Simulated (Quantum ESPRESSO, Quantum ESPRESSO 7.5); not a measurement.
## Au: work function by face

Wanted: work functions of Au face by face, under two functionals.

Calculated with Quantum ESPRESSO 7.5; plane-wave DFT, PBE, PseudoDojo norm-conserving pseudopotentials (geometry by pw.x at PBE, GBRV ultrasoft).

The experiments to compare with:

For Au (clean single-crystal faces), “Properties of real metallic surfaces: Effects of density functional semilocality and van der Waals nonlocality” (2017, arxiv:1702.08515) quotes earlier work: work function of (111) (clean (111) face, which reconstructs) 5.33 eV; work function of (100) (clean (100) face, which reconstructs) 5.22 eV.

“Anisotropic work function of elemental crystals” (2019, arxiv:1902.07811) quotes from earlier work for Au (clean single-crystal faces): work function of (110) (clean (110) face, which reconstructs) 5.16 eV.

**1. The structure**

The cell holds 5 atoms: 5 Au. Its edges and angles: a = 2.885 Å, b = 2.885 Å, c = 25.422 Å, α = 90.0°, β = 90.0°, γ = 60.0°. It derives from Au. Vacuum lies along c.

**2. Relaxation with pw.x of (111), PBE**

BFGS moves the free atoms until their forces fall under forc_conv_thr; those flagged 0 0 0 are held.

Contents of 111.relax.in:

```
&control
  prefix = '111.relax'
  outdir = './out'
  pseudo_dir = './pseudo'
  nstep = 40
  forc_conv_thr = 0.001
  calculation = 'relax'
/
&system
  ibrav = 0
  nat = 5
  ntyp = 1
  ecutwfc = 40
  ecutrho = 200
  occupations = 'smearing'
  smearing = 'mv'
  degauss = 0.02
/
&electrons
  conv_thr = 1e-07
  mixing_beta = 0.4
  electron_maxstep = 120
  mixing_mode = 'local-TF'
/
&ions
/
ATOMIC_SPECIES
  Au  196.9666  au_pbe_v1.uspp.F.UPF
CELL_PARAMETERS angstrom
  2.88499566724111 0.00000000000000 0.00000000000000
  1.44249783362056 2.49847953763884 0.00000000000000
  0.00000000000000 0.00000000000000 25.42235639317470
ATOMIC_POSITIONS crystal
  Au  0.666666666700 0.666666666700 0.314683653878
  Au  0.000000000000 0.000000000000 0.407341826939
  Au  0.333333333300 0.333333333300 0.500000000000 0 0 0
  Au  0.666666666700 0.666666666700 0.592658173061
  Au  0.000000000000 0.000000000000 0.685316346122
K_POINTS automatic
  12 12 1 0 0 0
```

The run is started by

```bash
OMP_NUM_THREADS=1 mpirun -n 4 pw.x -nk 4 -in 111.relax.in > 111.relax.out
```

Output:

```text
Program PWSCF v.7.5 starts
[citation notice left out]

     Parallel version (MPI & OpenMP), running on       4 processor cores
     Number of MPI processes:                 4
     Threads/MPI process:                     1

     MPI processes distributed on     1 nodes
[...]
Current dimensions of program PWSCF are:
     Max number of different atomic species (ntypx) = 10
     Max number of k-points (npk) =  40000
     Max angular momentum in pseudopotentials (lmaxx) =  4
     Message from routine setup:
     using ibrav=0 with symmetry is DISCOURAGED, use correct ibrav instead

     K-points division:     npool     =       4
     Subspace diagonalization in iterative solution of the eigenvalue problem:
     a serial algorithm will be used

     G-vector sticks info
     --------------------
     sticks:   dense  smooth     PW     G-vecs:    dense   smooth      PW
     Sum         421     313    109                59221    41965    7887

     Using Slab Decomposition

     bravais-lattice index     =            0
     lattice parameter (alat)  =       5.4519  a.u.
     unit-cell volume          =    1236.6117 (a.u.)^3
     number of atoms/cell      =            5
     number of atomic types    =            1
     number of electrons       =        55.00
     number of Kohn-Sham states=           34
     kinetic-energy cutoff     =      40.0000  Ry
     charge density cutoff     =     200.0000  Ry
     scf convergence threshold =      1.0E-07
     mixing beta               =       0.4000
     number of iterations used =            8  local-TF  mixing
     energy convergence thresh.=      1.0E-04
     force convergence thresh. =      1.0E-03
     Exchange-correlation= SLA  PW   PBE  PBE
                           (   1   4   3   4   0   0   0)
     nstep                     =           40

     celldm(1)=   5.451852  celldm(2)=   0.000000  celldm(3)=   0.000000
     celldm(4)=   0.000000  celldm(5)=   0.000000  celldm(6)=   0.000000

     crystal axes: (cart. coord. in units of alat)
               a(1) = (   1.000000   0.000000   0.000000 )
               a(2) = (   0.500000   0.866025   0.000000 )
               a(3) = (   0.000000   0.000000   8.811922 )

     reciprocal axes: (cart. coord. in units 2 pi/alat)
               b(1) = (  1.000000 -0.577350  0.000000 )
               b(2) = (  0.000000  1.154701  0.000000 )
               b(3) = (  0.000000  0.000000  0.113483 )

     PseudoPot. # 1 for Au read from file:
     ./pseudo/au_pbe_v1.uspp.F.UPF
     Pseudo is Ultrasoft + core correction, Zval = 11.0
     Generated by new atomic code, or converted to UPF format
     Using radial grid of  985 points,  7 beta functions with:
                l(1) =   0
                l(2) =   0
                l(3) =   1
                l(4) =   1
                l(5) =   2
                l(6) =   2
                l(7) =   3
     Q(r) pseudized with  6 coefficients,  rinner =    1.900   1.900   1.900
                                                       1.900   1.900   1.900
                                                       1.900

     atomic species   valence    mass     pseudopotential
     Au               11.00   196.96660     Au( 1.00)

     12 Sym. Ops., with inversion, found ( 6 have fractional translation)

   Cartesian axes

     site n.     atom                  positions (alat units)
         1        Au     tau(   1) = (   1.0000000   0.5773503   2.7729678  )
         2        Au     tau(   2) = (   0.0000000   0.0000000   3.5894644  )
         3        Au     tau(   3) = (   0.5000000   0.2886751   4.4059609  )
         4        Au     tau(   4) = (   1.0000000   0.5773503   5.2224575  )
         5        Au     tau(   5) = (   0.0000000   0.0000000   6.0389541  )

     number of k points=    19  Marzari-Vanderbilt smearing, width (Ry)=  0.0200
                       cart. coord. in units 2pi/alat
        k(    1) = (   0.0000000   0.0000000   0.0000000), wk =   0.0138889
        k(    2) = (   0.0000000   0.0962250   0.0000000), wk =   0.0833333
        k(    3) = (   0.0000000   0.1924501   0.0000000), wk =   0.0833333
        k(    4) = (   0.0000000   0.2886751   0.0000000), wk =   0.0833333
        k(    5) = (   0.0000000   0.3849002   0.0000000), wk =   0.0833333
        k(    6) = (   0.0000000   0.4811252   0.0000000), wk =   0.0833333
        k(    7) = (   0.0000000  -0.5773503   0.0000000), wk =   0.0416667
        k(    8) = (   0.0833333   0.1443376   0.0000000), wk =   0.0833333
        k(    9) = (   0.0833333   0.2405626   0.0000000), wk =   0.1666667
        k(   10) = (   0.0833333   0.3367877   0.0000000), wk =   0.1666667
[...]
k(   19) = (   0.3333333  -0.5773503   0.0000000), wk =   0.0277778

     Dense  grid:    59221 G-vectors     FFT dimensions: (  27,  27, 225)

     Smooth grid:    41965 G-vectors     FFT dimensions: (  24,  24, 200)

     Estimated max dynamical RAM per process >     147.34 MB

     Estimated total dynamical RAM >     545.99 MB

     Check: negative core charge=   -0.000007

     Initial potential from superposition of free atoms

     starting charge      54.9994, renormalised to      55.0000

     negative rho (up, down):  5.587E-05 0.000E+00
     Starting wfcs are   45 randomized atomic wfcs

     total cpu time spent up to now is        1.0 secs

     per-process dynamical memory:    58.8 Mb

     Self-consistent Calculation

     iteration #  1     ecut=    40.00 Ry     beta= 0.40
     Davidson diagonalization with overlap
     ethr =  1.00E-02,  avg # of iterations =  4.7

     Threshold (ethr) on eigenvalues was too large:
     Diagonalizing with lowered threshold

     Davidson diagonalization with overlap
     ethr =  5.79E-04,  avg # of iterations =  1.8

     negative rho (up, down):  2.182E-03 0.000E+00

     total cpu time spent up to now is        4.3 secs

     total energy              =    -574.90453591 Ry
     estimated scf accuracy    <       0.34625262 Ry

     iteration #  2     ecut=    40.00 Ry     beta= 0.40
[...]
negative rho (up, down):  6.576E-03 0.000E+00

[...]
total energy              =    -574.86397628 Ry
     estimated scf accuracy    <       0.11820842 Ry

     iteration #  3     ecut=    40.00 Ry     beta= 0.40
[...]
negative rho (up, down):  6.304E-03 0.000E+00

[...]
total energy              =    -574.88830333 Ry
     estimated scf accuracy    <       0.00270424 Ry

     iteration #  4     ecut=    40.00 Ry     beta= 0.40
[...]
the Fermi energy is     4.4193 ev

!    total energy              =    -574.88920085 Ry
     estimated scf accuracy    <       0.00000001 Ry
     smearing contrib. (-TS)   =      -0.00040246 Ry
     internal energy E=F+TS    =    -574.88879838 Ry

     The total energy is F=E-TS. E is the sum of the following terms:
     one-electron contribution =   -3417.88685135 Ry
     hartree contribution      =    1755.72148224 Ry
     xc contribution           =    -311.22062247 Ry
     ewald contribution        =    1398.49719320 Ry

     convergence has been achieved in   6 iterations

     negative rho (up, down):  8.397E-05 0.000E+00

     Forces acting on atoms (cartesian axes, Ry/au):

     atom    1 type  1   force =     0.00000000   -0.00000000   -0.01655144
     atom    2 type  1   force =     0.00000000   -0.00000000    0.00272834
     atom    3 type  1   force =     0.00000000    0.00000000    0.00000000
     atom    4 type  1   force =     0.00000000    0.00000000   -0.00272834
     atom    5 type  1   force =    -0.00000000    0.00000000    0.01655144

     Total force =     0.023723     Total SCF correction =     0.000419
     Energy error            =      7.0E-04 Ry
     Gradient error          =      1.7E-02 Ry/Bohr

     number of scf cycles    =   2
     number of bfgs steps    =   1

     energy             old  =    -574.8885043115 Ry
     energy             new  =    -574.8892008465 Ry

     CASE: energy            _new < energy            _old

     WARNING: bfgs curvature condition failed, Theta= 0.928
     new trust radius        =       0.0202919976 bohr
     new conv_thr            =       0.0000000070 Ry

ATOMIC_POSITIONS (crystal)
Au               0.6666666667        0.6666666667        0.3138772795
Au               0.0000000000       -0.0000000000        0.4075381865
Au               0.3333333333        0.3333333333        0.5000000000    0   0   0
Au               0.6666666667        0.6666666667        0.5924618135
Au              -0.0000000000        0.0000000000        0.6861227205

[...]
NEW-OLD atomic charge density approx. for the potential

     Check: negative core charge=   -0.000006

     negative rho (up, down):  8.140E-05 0.000E+00

     total cpu time spent up to now is       45.2 secs

     per-process dynamical memory:    67.2 Mb

     Self-consistent Calculation

     iteration #  1     ecut=    40.00 Ry     beta= 0.40
     Davidson diagonalization with overlap
     ethr =  1.00E-06,  avg # of iterations =  7.3

     Threshold (ethr) on eigenvalues was too large:
     Diagonalizing with lowered threshold

     Davidson diagonalization with overlap
     ethr =  4.57E-08,  avg # of iterations =  3.8

     negative rho (up, down):  7.954E-05 0.000E+00

     total cpu time spent up to now is       51.0 secs

     total energy              =    -574.88984567 Ry
     estimated scf accuracy    <       0.00003200 Ry

[...]
iteration #  8     ecut=    40.00 Ry     beta= 0.40
[...]
negative rho (up, down):  8.102E-05 0.000E+00

[...]
End of self-consistent calculation

[...]
the Fermi energy is     4.4105 ev

!    total energy              =    -574.88984391 Ry
     estimated scf accuracy    <          3.3E-09 Ry
     smearing contrib. (-TS)   =      -0.00037617 Ry
     internal energy E=F+TS    =    -574.88946774 Ry

     The total energy is F=E-TS. E is the sum of the following terms:
     one-electron contribution =   -3408.64004185 Ry
     hartree contribution      =    1751.09848834 Ry
     xc contribution           =    -311.21342982 Ry
     ewald contribution        =    1393.86551559 Ry

     convergence has been achieved in   8 iterations

     negative rho (up, down):  8.102E-05 0.000E+00

     Forces acting on atoms (cartesian axes, Ry/au):

     atom    1 type  1   force =     0.00000000    0.00000000   -0.01449295
     atom    2 type  1   force =    -0.00000000    0.00000000    0.00023969
     atom    3 type  1   force =     0.00000000   -0.00000000    0.00000000
     atom    4 type  1   force =     0.00000000   -0.00000000   -0.00023969
     atom    5 type  1   force =     0.00000000    0.00000000    0.01449295

     Total force =     0.020499     Total SCF correction =     0.000192
     Energy error            =      6.4E-04 Ry
     Gradient error          =      1.4E-02 Ry/Bohr

     number of scf cycles    =   3
     number of bfgs steps    =   2

     energy             old  =    -574.8892008465 Ry
     energy             new  =    -574.8898439075 Ry

     CASE: energy            _new < energy            _old

     new trust radius        =       0.0304379964 bohr
     new conv_thr            =       0.0000000064 Ry

ATOMIC_POSITIONS (crystal)
Au               0.6666666667        0.6666666667        0.3132436996
Au              -0.0000000000        0.0000000000        0.4075918342
Au               0.3333333333        0.3333333333        0.5000000000    0   0   0
Au               0.6666666667        0.6666666667        0.5924081658
Au              -0.0000000000        0.0000000000        0.6867563004

[...]
NEW-OLD atomic charge density approx. for the potential

     Check: negative core charge=   -0.000006

     negative rho (up, down):  7.688E-05 0.000E+00

     total cpu time spent up to now is       64.5 secs

     per-process dynamical memory:    67.2 Mb

[...]
!    total energy              =    -574.89064351 Ry
[...]
Total force =     0.017421     Total SCF correction =     0.000116
[...]
number of bfgs steps    =   3
[...]
energy             new  =    -574.8906435068 Ry
[...]
new trust radius        =       0.0456569946 bohr
[...]
!    total energy              =    -574.89159089 Ry
[...]
Total force =     0.015053     Total SCF correction =     0.000362
[...]
number of bfgs steps    =   4
[...]
energy             new  =    -574.8915908920 Ry
[...]
new trust radius        =       0.0684854918 bohr
[...]
!    total energy              =    -574.89264112 Ry
[...]
Total force =     0.015457     Total SCF correction =     0.000645
[...]
number of bfgs steps    =   5
[...]
energy             new  =    -574.8926411237 Ry
[...]
new trust radius        =       0.1027282377 bohr
[...]
!    total energy              =    -574.89364257 Ry
[...]
Total force =     0.018072     Total SCF correction =     0.000551
[...]
number of bfgs steps    =   6
[...]
energy             new  =    -574.8936425713 Ry
[...]
new trust radius        =       0.0815469886 bohr
[...]
!    total energy              =    -574.89423424 Ry
[...]
Total force =     0.018549     Total SCF correction =     0.000376
[...]
number of bfgs steps    =   7
[...]
energy             new  =    -574.8942342366 Ry
[...]
new trust radius        =       0.0897016875 bohr
[...]
Self-consistent Calculation

     iteration #  1     ecut=    40.00 Ry     beta= 0.40
     Davidson diagonalization with overlap
     ethr =  1.00E-06,  avg # of iterations = 11.6

     negative rho (up, down):  5.334E-05 0.000E+00

     total cpu time spent up to now is      199.1 secs

     total energy              =    -574.89490138 Ry
     estimated scf accuracy    <       0.00063954 Ry

[...]
iteration # 14     ecut=    40.00 Ry     beta= 0.40
[...]
negative rho (up, down):  6.917E-05 0.000E+00
[key lines of the parts left out:]
total energy              =    -574.89485777 Ry
the Fermi energy is     4.3168 ev
convergence has been achieved in  13 iterations
```

Wall time 5.5 min (4 MPI ranks of Arm Neoverse V2, shared host); peak memory 0.7 GiB; 22 min of CPU time.

The steps of the relaxation:

```
step  energy less that of the first step (eV)  largest force (eV/Å)
   1                                   0.0000                0.4743
   2                                  -0.0095                0.4256
   3                                  -0.0182                0.3726
   4                                  -0.0291                0.3083
   5                                  -0.0420                0.2224
   6                                  -0.0563                0.2513
   7                                  -0.0699                0.3284
   8                                  -0.0780                0.3338
   9                                  -0.0864                0.2960
  10                                  -0.0940                0.2016
  11                                  -0.0999                0.0966
  12                                  -0.1020                0.0076
  13                                  -0.1020                0.0021
```

The atoms that moved most (Å):

| atom | dx | dy | dz | length |
| --- | --- | --- | --- | --- |
| Au1 | 0.000 | 0.000 | -0.264 | 0.264 |
| Au5 | 0.000 | 0.000 | 0.264 | 0.264 |
| Au4 | 0.000 | 0.000 | 0.107 | 0.107 |
| Au2 | 0.000 | 0.000 | -0.107 | 0.107 |

The relaxation lowers the energy by 20 meV an atom. On the free atoms the largest force ends at 0.002 eV/Å.

This step gave:

```
free energy  : -7821.8586 eV
Fermi energy : 4.328 eV
```

(Part 1 of 6 ends here.)

[Logs are printed without paths, hosts, clocks, repeated set-up lines and the standing remarks that a program may print on its own settings, such as how far it seeks lower states.]

[Hosts, paths, dates, database ids (printed as entryN), source tags and the programs' standing remarks are cut or masked in the printed files.]

[Maps of the electrostatic potential energy from the unnamed code leave out the sawtooth potential of an applied field or a dipole correction, so their vacuum need not be flat; planar profiles and work functions include it.]
